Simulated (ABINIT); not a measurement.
Two runs on Be3N2 (R3m).

Symmetry: R3m, No. 160, trigonal system. Conventional cell: a = 2.840 Å, b = 2.840 Å, c = 14.599 Å, α = 90.00°, β = 90.00°, γ = 120.00°. Be has 3 N at 1.65 Å nearest. Nearest to Be lie 4 N at 1.66 to 1.84 Å. Nearest to Be lie 4 N at 1.68 to 1.78 Å. N has 5 Be at 1.65 to 1.68 Å nearest. Nearest to N lie 6 Be at 1.78 to 1.84 Å. Farther neighbours and most contacts between anions are not listed.

```xyz
5
Lattice="1.4198 0.8197 4.8662 -1.4198 0.8197 4.8662 0.0000 -1.6394 4.8662" Properties=species:S:1:pos:R:3 pbc="T T T"
Be    0.0000    0.0000   12.5403
Be    0.0000    0.0000    4.6379
Be    0.0000    0.0000    1.2965
N     0.0000    0.0000    2.9805
N     0.0000    0.0000   10.3422
```

The cell and positions are those that the Materials Project relaxed with its own functionals (PBE, PBE+U or r2SCAN), kept fixed.

The first (ABINIT, G0W0 on LDA, norm-conserving files, 6×6×6 mesh, 74 bands, screening to 130.6 eV, Godby-Needs plasmon pole) moved the gap on the mesh from 2.73 eV to 4.20 eV.

Question: What gap does the second give (ABINIT, evGW0 on LDA, norm-conserving files, 6×6×6 mesh, 74 bands, screening to 130.6 eV, Godby-Needs plasmon pole, carried to self-consistency)?

4.42 eV, that is +0.21 eV from the first. Updating the levels in G widens the gap a little.

Wall times in the study that this comes from, which may hold more runs than are used here (ABINIT, LDA, Be3N2, 5 atoms, cutoff 38 Ha), all on 4 MPI ranks of Arm Neoverse V1, shared host:

| run | k-mesh | bands | screening cutoff | frequencies | runs | wall time |
| --- | --- | --- | --- | --- | --- | --- |
| SCF | 8×8×8 | – | – | – | 1 | 59 s |
| states at fixed density | 6×6×6 | 82 | – | – | 1 | 2.3 min |
| screening | 6×6×6 | 74 | 4.8 Ha | plasmon pole | 1 | 9.1 min |
| G0W0 self-energy | 6×6×6 | 74 | 4.8 Ha | plasmon pole | 1 | 27 s |
| evGW0 self-energy, one cycle | 6×6×6 | 74 | 4.8 Ha | plasmon pole | 3 | 21 to 22 min each |

Each time is that of one step. Some steps read the files of earlier runs, which need not all be listed here.

[Paths, hosts, dates, memory and timing lines, banners, echoed tables and standing remarks are left out of the program output.]

[Logs are printed without paths, hosts, clocks, repeated set-up lines and the standing remarks that a program may print on its own settings, such as how far it seeks lower states.]

[Runs of the session that timed out or met a known fault of the program may be left out.]

[Hosts, paths, dates, database ids (printed as entryN), source tags and the programs' standing remarks are cut or masked in the printed files.]

[G0W0 gaps are taken among the corrected bands and points alone; a level outside them can change the order at an edge.]

[Where the unnamed code stands beside ABINIT at settings called matched, ABINIT's density can come from a denser mesh and the files from another edition; pairs whose starting gaps differed by over 0.03 eV were left out, so agreement reads better than it is.]
